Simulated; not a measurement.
Rows from a G0W0 calculation on KNbO3 (P4mm) (G0W0 on LDA, plane waves, PAW; 4×4×4 mesh, 238 empty bands, screening to 138 eV), in eV. Spin-orbit coupling is left out.

| row | Σx | Σc | Vxc | Z |
| --- | --- | --- | --- | --- |
| A | -25.93 | 4.59 | -21.07 | 0.71 |
| B | -14.84 | -6.16 | -22.17 | 0.70 |
| C | -13.45 | -4.56 | -19.09 | 0.77 |
| D | -25.52 | 4.42 | -20.81 | 0.71 |
| E | -25.87 | 4.57 | -21.00 | 0.71 |
| F | -12.48 | -4.96 | -18.50 | 0.78 |

**Question.** Which rows are filled states and which are empty ones, and how can one tell?

Filled: A, D and E. Empty: B, C and F. The sign of Σc tells: for a filled state bare exchange, which holds its interaction with itself, lies below Vxc (Σx − Vxc is -4.7 eV or lower here) and screening gives part back as a positive Σc. For an empty state Σx lies above Vxc (+5.6 eV or more) and the Coulomb hole leaves Σc negative.

Wall times in the study that this comes from, which may hold more runs than are used here (KNbO3, 5 atoms), all on 1 × NVIDIA H100 80GB HBM3 (shared by up to 6 runs) with 2 threads of AMD EPYC 7R13 (Zen 3), shared host:

| run | level | k-mesh | cutoff | empty bands | screening cutoff | frequencies | runs | wall time |
| --- | --- | --- | --- | --- | --- | --- | --- | --- |
| SCF and bands | LDA | 6×6×6 | 420 eV | – | – | – | 1 | 3.5 s |
| G0W0 | LDA | 4×4×4 | 420 eV to 1142.9 eV | 84 to 761 | 69 eV to 299 eV | contour deformation; plasmon pole | 6 | 7 to 43 s each |
| SCF and bands | HSE06 | 4×4×4 | 420 eV | – | – | – | 1 | 12 s |
| SCF and bands | r2SCAN | 6×6×6 | 500 eV | – | – | – | 1 | 2.4 s |
| SCF and bands | LDA, spin-orbit | 6×6×6 | 420 eV | – | – | – | 1 | 7.4 s |
| G0W0 | HSE06 | 4×4×4 | 420 eV | 513 | 230 eV | contour deformation | 1 | 57 s |
| SCF and optical response | LDA | 6×6×6 | 420 eV | – | – | – | 1 | 33 s |
| dielectric response | LDA | 6×6×6 | 420 eV | – | – | – | 1 | 19 s |
| G0W0 (altered settings) | LDA | 4×4×4 | 1142.9 eV | 68 | 100 eV | contour deformation | 1 | 6.3 s |
| SCF and bands | PBE0 | 4×4×4 | 420 eV | – | – | – | 1 | 12 s |
| G0W0 | PBE0 | 4×4×4 | 420 eV | 513 | 230 eV | contour deformation | 1 | 53 s |

[Runs of the session that timed out or met a known fault of the program may be left out.]

[Cells called generated may have been cut or substituted from an entry of the Crystallography Open Database or the Materials Project.]

[Hosts, paths, dates, database ids (printed as entryN), source tags and the programs' standing remarks are cut or masked in the printed files.]
